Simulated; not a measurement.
# NaFeO2: parallel and opposed starts, part 2 of 2

Does NaFeO2 prefer parallel or opposed moments?

Plane-wave spin-polarised DFT; first run at PBEsol with U = 4.5 eV on Fe d; each input names its own settings.

So far, largest site moment (μB): step 2 (run 1 (ferro +)) 3.89; step 3 (run 2 (antiferro q=(0,1/2,1/2) +−)) 3.83; step 4 (run 3 (antiferro q=(0,0,1/2) +−)) 3.83.

The database entry behind the starting cell differs from later determinations by our own check (an axis about 1.0 % short against later determinations), so it need not match the best structure at ambient conditions.

In doubt: couplings from runs with rigid moments are approximate, which bears on exchange couplings and what follows from them.

## (5) Order 4, typed as antiferro q=(1/2,1/2,1/2) +−

Level of this step: PBEsol with U = 4.5 eV on Fe d; plane-wave spin-polarised DFT, collinear, default PAW files, self-consistent single point.

A self-consistent run from these starting moments shows which magnetic state they lead to.

The shells start from the occupation matrices of the lowest run so far, in the hope that the orders share one orbital state.

This order needs a doubled cell of 8 atoms.

This run holds the same structure in another cell (a 5.590 → 11.180 Å, b 5.590 → 10.765 Å, c 11.180 → 10.765 Å, α 31.3 → 16.1°, β 31.3 → 15.7°, γ 31.3 → 15.7°).

Contents of input.yaml:

```yaml
crystal:
  lattice:
    - [3.0187377444, 1.7428690492, 10.622712926]
    - [0.0, 1.7428690492, 10.622712926]
    - [1.5093688722, -0.8714345247, 10.622712926]
  atoms:
    - { symbol: Na, position: [0.0, 0.0, 0.0] }
    - { symbol: Na, position: [0.5, 0.0, 0.0] }
    - { symbol: Fe, position: [0.75, 0.5, 0.5], spin: 4.0 }
    - { symbol: Fe, position: [0.25, 0.5, 0.5], spin: -4.0 }
    - { symbol: O, position: [0.611, 0.778, 0.778] }
    - { symbol: O, position: [0.111, 0.778, 0.778] }
    - { symbol: O, position: [0.889, 0.222, 0.222] }
    - { symbol: O, position: [0.389, 0.222, 0.222] }
magnetization:
  spin_polarized: true
kpoints:
  mp_grid: { grid: [5, 10, 10] }
hamiltonian:
  xc: pbesol
  hubbard:
    occupation_matrices:
      a1_more:
        matrix:
          - [0.9954, 0.0, -0.0001, -0.0002, 0.0]
          - [0.0, 0.9909, 0.0, 0.0, 0.0052]
          - [-0.0001, 0.0, 0.9935, 0.0039, 0.0]
          - [-0.0002, 0.0, 0.0039, 0.9942, 0.0]
          - [0.0, 0.0052, 0.0, 0.0, 0.9934]
      a1_less:
        matrix:
          - [0.1074, 0.0, 0.0056, 0.0086, 0.0]
          - [0.0, 0.2216, 0.0, 0.0, -0.0895]
          - [0.0056, 0.0, 0.197, -0.0969, 0.0]
          - [0.0086, 0.0, -0.0969, 0.1712, 0.0]
          - [0.0, -0.0895, 0.0, 0.0, 0.1845]
    sites:
      - { site: 2, l: d, u_eff: 4.5, starting_ns: [{ spin: up, occupation_matrix: a1_more }, { spin: down, occupation_matrix: a1_less }] }
      - { site: 3, l: d, u_eff: 4.5, starting_ns: [{ spin: up, occupation_matrix: a1_less }, { spin: down, occupation_matrix: a1_more }] }
scf:
  occupations: { method: fermi_dirac, width: 0.05 }
  lower_state_search: "off"
checkpoint:
  write: ground.run
  compress: false
  write_wavefunctions: false
  write_every: 100000
```

Started as:

```bash
$ dft run input.yaml --threads 4 --pin off --max-ram 8192MiB --backend cpu --events-out ev --progress --plain --runs-dir out
```

Numbers of over 12 decimals in the logs are rounded to 6 here.

The log of the run:

```text
[...]
Crystal: 8 atoms, lattice volume = 83.833 Å³
Basis set: ecut = 420 eV, 1589 PW (Γ), FFT grids on a1−a3, a2−a3, a3
Bands: 50, of which v1, the nominal top of the filled ones, is band 37 counted from 1 (36 counted from 0)
Symmetry: 4 space group operations
k-points: 141 of 500
[...]
Starting moments: Σ|m| = 8 μB on 2 of 8 sites
[...]
Free energy (F): -14088.771396 eV
[...]
Internal energy: -14088.771396 eV  (E = F + TS)
E sigma→0 (E₀):  -14088.771396 eV
Entropy (-TS):   -0.000000 eV (-0.000 meV/atom)
Fermi energy:    10.623267 eV
[...]
--- Specified on-site occupations, and those of the state reported ---
  electrons in the specified blocks: 11.6982 specified, 11.6336 found
[...]
Occupation matrices written to <dir>
[key lines of the parts left out:]
SCF converged after 15 iterations
Magnetization: 0.0000 μB (37.0000 up, 37.0000 down)
```

Elapsed: 13 s, on 4 threads of Arm Neoverse V1, shared host; peak memory 1.1 GiB.

The run ends antiferromagnetic, with moments up to 3.89 μB, 0.394 meV an atom below the first run in free energy.

## (6) Run 5 (antiferro q=(0,1/2,1/2) +−)

The same order again, its shells started from the orbital state of the lowest run.

input.yaml, the sections that differ from step 5:

```yaml
crystal:
  lattice:
    - [1.5093688722, 0.8714345246, 5.311356463]
    - [-3.0187377444, 1.7428690492, 10.622712926]
    - [-1.5093688722, -0.8714345247, 10.622712926]
  atoms:
    - { symbol: Na, position: [0.0, 0.0, 0.0] }
    - { symbol: Na, position: [0.0, 0.5, 0.0] }
    - { symbol: Fe, position: [0.5, 0.0, 0.5], spin: 4.0 }
    - { symbol: Fe, position: [0.5, 0.5, 0.5], spin: -4.0 }
    - { symbol: O, position: [0.778, 0.0, 0.778] }
    - { symbol: O, position: [0.778, 0.5, 0.778] }
    - { symbol: O, position: [0.222, 0.0, 0.222] }
    - { symbol: O, position: [0.222, 0.5, 0.222] }
kpoints:
  mp_grid: { grid: [10, 5, 10] }
# magnetization, hamiltonian, scf, checkpoint: as in step 5
```

The log of the run:

```text
[...]
Crystal: 8 atoms, lattice volume = 83.833 Å³
Basis set: ecut = 420 eV, 1631 PW (Γ), FFT grids on a1, a2−a3, −2a1+a3
Bands: 50, of which v1, the nominal top of the filled ones, is band 37 counted from 1 (36 counted from 0)
Symmetry: 2 space group operations
k-points: 252 of 500
[...]
Starting moments: Σ|m| = 8 μB on 2 of 8 sites
[...]
Free energy (F): -14088.971691 eV
[...]
Internal energy: -14088.971691 eV  (E = F + TS)
E sigma→0 (E₀):  -14088.971691 eV
Entropy (-TS):   -0.000000 eV (-0.000 meV/atom)
Fermi energy:    10.669940 eV
[...]
--- Specified on-site occupations, and those of the state reported ---
  electrons in the specified blocks: 11.6982 specified, 11.6982 found
[...]
Occupation matrices written to <dir>
[key lines of the parts left out:]
SCF converged after 13 iterations
Magnetization: 0.0000 μB (37.0000 up, 37.0000 down)
```

Run time: 21 s. Hardware: 4 threads; peak memory 1.6 GiB; 81 s of CPU time.

The run ends antiferromagnetic, with moments up to 3.83 μB, 25.4 meV an atom below the first run in free energy.

It ends on the same state as the earlier run of this order.

## (7) Run 6 (ferro +)

The same order again, its shells started from the orbital state of the lowest run.

Contents of input.yaml:

```yaml
crystal:
  lattice:
    - [1.5093688722, 0.8714345246, 5.311356463]
    - [-1.5093688722, 0.8714345246, 5.311356463]
    - [0.0, -1.7428690493, 5.311356463]
  atoms:
    - { symbol: Na, position: [0.0, 0.0, 0.0] }
    - { symbol: Fe, position: [0.5, 0.5, 0.5], spin: 4.0 }
    - { symbol: O, position: [0.778, 0.778, 0.778] }
    - { symbol: O, position: [0.222, 0.222, 0.222] }
magnetization:
  spin_polarized: true
kpoints:
  mp_grid: { grid: [10, 10, 10] }
hamiltonian:
  xc: pbesol
  hubbard:
    occupation_matrices:
      a1_more:
        matrix:
          - [0.9954, 0.0, -0.0001, -0.0002, 0.0]
          - [0.0, 0.9909, 0.0, 0.0, 0.0052]
          - [-0.0001, 0.0, 0.9935, 0.0039, 0.0]
          - [-0.0002, 0.0, 0.0039, 0.9942, 0.0]
          - [0.0, 0.0052, 0.0, 0.0, 0.9934]
      a1_less:
        matrix:
          - [0.1074, 0.0, 0.0056, 0.0086, 0.0]
          - [0.0, 0.2216, 0.0, 0.0, -0.0895]
          - [0.0056, 0.0, 0.197, -0.0969, 0.0]
          - [0.0086, 0.0, -0.0969, 0.1712, 0.0]
          - [0.0, -0.0895, 0.0, 0.0, 0.1845]
    sites:
      - { site: 1, l: d, u_eff: 4.5, starting_ns: [{ spin: up, occupation_matrix: a1_more }, { spin: down, occupation_matrix: a1_less }] }
scf:
  occupations: { method: fermi_dirac, width: 0.05 }
  lower_state_search: "off"
checkpoint:
  write: ground.run
  compress: false
  write_wavefunctions: false
  write_every: 100000
```

The log of the run:

```text
[...]
Crystal: 4 atoms, lattice volume = 41.917 Å³
Basis set: ecut = 420 eV, 803 PW (Γ), FFT grids on a1−a3, a2−a3, a3
Bands: 25, of which v1, the nominal top of the filled ones, is band 19 counted from 1 (18 counted from 0)
Symmetry: 4 space group operations
k-points: 282 of 1000
[...]
Starting moments: Σ|m| = 4 μB on 1 of 4 sites
[...]
Free energy (F): -7044.384120 eV
[...]
Internal energy: -7044.384120 eV  (E = F + TS)
E sigma→0 (E₀):  -7044.384120 eV
Entropy (-TS):   -0.000000 eV (-0.000 meV/atom)
Fermi energy:    10.619607 eV
[...]
--- Specified on-site occupations, and those of the state reported ---
  electrons in the specified blocks: 5.8491 specified, 5.8164 found
[...]
Occupation matrices written to <dir>
[key lines of the parts left out:]
SCF converged after 14 iterations
Magnetization: 5.0000 μB (21.0000 up, 16.0000 down)
```

It took 11 s on 4 threads; peak memory 0.74 GiB; 41 s of CPU time.

The run ends ferromagnetic, with moments up to 3.89 μB.

It ends on the same state as the earlier run of this order.

## (8) Energies of the orders

Lowest of the starts tried; no proof of the ground state. Ranking, by row:

| typed order | final state | order kept | energy over the lowest (meV an atom) | energy (meV a magnetic atom) | largest moment (μB) | net moment (μB a cell) | atoms |
| --- | --- | --- | --- | --- | --- | --- | --- |
| antiferro q=(0,0,1/2) +- | antiferromagnetic | yes | 0 | 0 | 3.826 | 0 | 8 |
| antiferro q=(0,1/2,1/2) +- | antiferromagnetic | yes | 0.193 | 0.772 | 3.826 | 0 | 8 |
| antiferro q=(1/2,1/2,1/2) +- | antiferromagnetic | yes | 25.23 | 100.9 | 3.886 | 0 | 8 |
| ferro + | ferromagnetic | yes | 25.62 | 102.5 | 3.887 | 5 | 4 |

## (9) Check by the couplings

Couplings from a run on the lowest state (rigid moments), for some of the shells:

```csv
pair,distance (Å),mean J (meV),range within the shell (meV)
Fe–Fe,3.02,-17.9,0.35
Fe–Fe,5.23,-0.703,0.15
Fe–Fe,5.59,-0.0177,0
Fe–Fe,6.04,-1.04,0.067
Fe–Fe,6.35,-0.115,0
Fe–Fe,7.03,-0.0397,0
Fe–Fe,7.99,1.8e-4,0.036
Fe–Fe,8.23,-0.00827,0
```

With E = −Σ J e·e over ordered pairs, summed pair by pair out to 11.58 Å, the orders cost (meV a magnetic atom):

```csv
typed order,self-consistent,from the couplings
"antiferro q=(0,0,1/2) +-",0.0,0.0
"antiferro q=(0,1/2,1/2) +-",0.8,2.9
"antiferro q=(1/2,1/2,1/2) +-",100.9,149.4
ferro +,102.5,152.2
```

## (10) What came out

* lowest state found: antiferromagnetic (typed antiferro q=(0,0,1/2) +−)
* largest site moment in that state: 3.83 μB
* net moment a cell in that state: 0 μB
* next state: antiferromagnetic, 0.772 meV a magnetic atom higher

In words: Of the runs that finished, the antiferromagnetic state from the start «antiferro q=(0,0,1/2) +−» lies lowest, with moments up to 3.83 μB, 0.77 meV a magnetic atom below the next, another antiferromagnetic state. The two lowest states lie so close that the mesh, the functional or spin–orbit coupling could swap them. The moments on Fe change by no more than 2 % between the orders, so they keep their size. A coupling run on the lowest state with moments reads a negative rotation (-39 meV a cell at q = (0.14, -0.14, 0.00) of its cell, a point of a coarse mesh), so another order, collinear or not, may lie lower; for orders in the ranking the self-consistent energies outweigh this reading. The couplings rank the orders as the self-consistent runs do; the largest miss is 49.7 meV, on an order at 102 meV.

Caveats: Only the starts of this study were tried, which is no proof of the ground state: further patterns and wavevectors are not in the ranking. The cell is a database entry; whether it is the phase that this substance takes at low temperature was not checked, so the results belong to this structure alone. The program's own search for lower states was off in the run that this rests on.

[Logs and program files are shortened in this print: banners, set-up blocks, solver, clock and traceback lines can be left out without a mark of their own.]

[Logs are printed without paths, hosts, clocks, repeated set-up lines and the standing remarks that a program may print on its own settings, such as how far it seeks lower states.]

[Hosts, paths, dates, database ids (printed as entryN), source tags and the programs' standing remarks are cut or masked in the printed files.]

[Where a cell is said to come from a database of computed structures, the database is the Materials Project.]
